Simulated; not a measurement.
# Ge (Fd-3m, 2 atoms in the cell): stress along the axis against strain, fitted and tested on a withheld row

System: Ge (Fd-3m, 2 atoms in the cell), 2 Ge in the cell. From the study “Ge (Fd-3m, 2 atoms in the cell) under uniaxial strain along [001]”.

Method: DFT PBEsol, scalar-relativistic, plane waves, PAW; PAW set soft_1. Settings shared by all rows: cutoff 420 eV, Gaussian occupations. At strain (%) -4, 2, 3 and 4 the gap on the mesh is under 0.05 eV, where mesh and smearing no longer suit, so these members are left out. The PAW files were made for PBE; the program adapts parts of them to the functional of the run, but their partial waves stay those of PBE, an approximation that was not tested in this session. Only the zone centre was solved, so an instability at another wavevector cannot show here. The k mesh is shifted off Γ, so the gap on the mesh misses a band edge that lies there.

Stress is positive in compression; energies are extrapolated to zero smearing, and E0 is that at rest; members with a gap under 0.05 eV are left out; the edges not held and the atoms are relaxed in each cell; all runs use 12×12×12 k points and Gaussian smearing of 0.015 eV.

Results; the value marked ? is withheld:

```
strain (%)  stress along the axis (GPa)
        -3                        2.637
        -2                        1.785
        -1                            ?
         0                       -0.001
         1                       -0.924
```

Q: Fit the rows given and predict the stress along the axis at strain = -1 %.

**Law.** Hooke's law makes the stress proportional to the strain at first, and higher-order elasticity bends the line, so a parabola is fitted; stress is positive in compression. In symbols, σ = c0 + c1 x + c2 x², x in %, with stress along the axis in GPa.

**Fit.** Least squares on 4 rows gives c0 = 0.0012, c1 = -0.91447 and c2 = -0.011833.

```
strain (%)  computed      fit  computed − fit
        -3     2.637   2.6381         -0.0011
        -2     1.785   1.7828          0.0022
         0    -0.001   0.0012         -0.0022
         1    -0.924  -0.9251          0.0011
```

The slope at zero strain gives a Young’s modulus of −100 c1 = 91.4 GPa along [001].

**Prediction.** At strain = -1 % the law predicts 0.9038 GPa. The computed value is 0.905 GPa, 0.0012 above the prediction (0.1 % of it). The row lies between fitted rows, so this is an interpolation.

Measured cost of this study's runs, whether or not they are used above (PBEsol, Ge, 2 atoms, cutoff 420 eV), all on 4 threads of Arm Neoverse V2, shared host:

| run | k-mesh | runs | wall time |
| --- | --- | --- | --- |
| cell relaxation | 14×14×14 | 1 | 4.3 s |
| cell relaxation | 12×12×12 | 5 | 5.4 to 18 s each |
| DFPT phonons | 12×12×12 | 5 | 16 to 49 s each |

[Logs are printed without paths, hosts, clocks, repeated set-up lines and the standing remarks that a program may print on its own settings, such as how far it seeks lower states.]

[Hosts, paths, dates, database ids (printed as entryN), source tags and the programs' standing remarks are cut or masked in the printed files.]
